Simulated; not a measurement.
The system is GeSe.

The cell holds 4 atoms: 2 Se and 2 Ge. Its edges and angles: a = 4.277 Å, b = 3.974 Å, c = 17.600 Å, α = 90.0°, β = 90.0°, γ = 90.0°. It derives from GeSe. One layer cut from layered GeSe. Vacuum lies along c.

```xyz
4
Lattice="4.2774 0.0000 0.0000 0.0000 3.9740 0.0000 0.0000 0.0000 17.6000" Properties=species:S:1:pos:R:3
Se   -0.0482    0.0000    7.4980
Se    2.0905    1.9870   10.1020
Ge    3.8594    0.0000   10.0099
Ge    1.7207    1.9870    7.5901
```

Level of theory: DFT, PBEsol, plane-wave PAW, default files, scalar-relativistic, independent-particle optical response without local fields. Run with response mesh 12×12×1, line width 0.1 eV, cutoff 420 eV, fixed occupations, geometry relaxed. Values taken over the cell's volume include its vacuum. Excitons and phonon-assisted transitions are missing, and so are local fields; PBEsol gaps are as a rule too small, which pulls the onset down and the polarisability up.

Give the absorbance of the free sheet against photon energy at this level of theory.

Light drives vertical transitions, so the absorption sets in only above the least direct gap, 1.16 eV, apart from the broadening. The most distinct maxima of the absorbance of the free sheet (E ∥ x) lie at 2.20, 3.60 and 8.00 eV, the highest at 2.2 eV. It passes 3 % of its top at 1.05 eV.

The absorbance of the free sheet has structure finer than the step of the table below, so its rows give means over 0.5 eV, whole bins alone (the curve runs from 0 to 15 eV). Peaks (eV: height): E ∥ x 2.20: 27.0, 3.60: 17.2, 8.00: 13.4; E ∥ y 2.15: 28.1, 3.70: 15.5, 5.95: 11.4, 7.95: 9.83.

Absorbance of the free sheet against photon energy; means over each step:

```csv
photon energy (eV),E ∥ x (%),E ∥ y (%)
0.5,0,0
1.0,1.54,0.486
1.5,3.98,5.68
2.0,13.8,20.1
2.5,23.3,21.6
3.0,15.4,14.8
3.5,15.1,13.2
4.0,12.4,12.0
4.5,9.22,8.82
5.0,8.64,9.17
5.5,6.50,7.39
6.0,5.78,8.56
6.5,5.85,6.14
7.0,5.11,6.06
7.5,3.75,4.46
8.0,10.8,8.15
8.5,8.68,7.85
9.0,7.50,7.04
9.5,5.68,5.46
10.0,5.16,5.06
10.5,4.36,3.40
11.0,4.38,3.52
11.5,3.95,3.31
12.0,3.28,2.93
12.5,2.73,2.68
13.0,2.76,2.50
13.5,2.16,2.11
14.0,2.08,2.15
14.5,2.31,2.08
```

Cost of the run (SCF and optical response, PBEsol, GeSe, 4 atoms, k-mesh 6×7×1, cutoff 420 eV, dense mesh 12×12×1): 1.7 min of wall time on 4 threads of Arm Neoverse V2, shared host.

[Logs are printed without paths, hosts, clocks, repeated set-up lines and the standing remarks that a program may print on its own settings, such as how far it seeks lower states.]

[Hosts, paths, dates, database ids (printed as entryN), source tags and the programs' standing remarks are cut or masked in the printed files.]
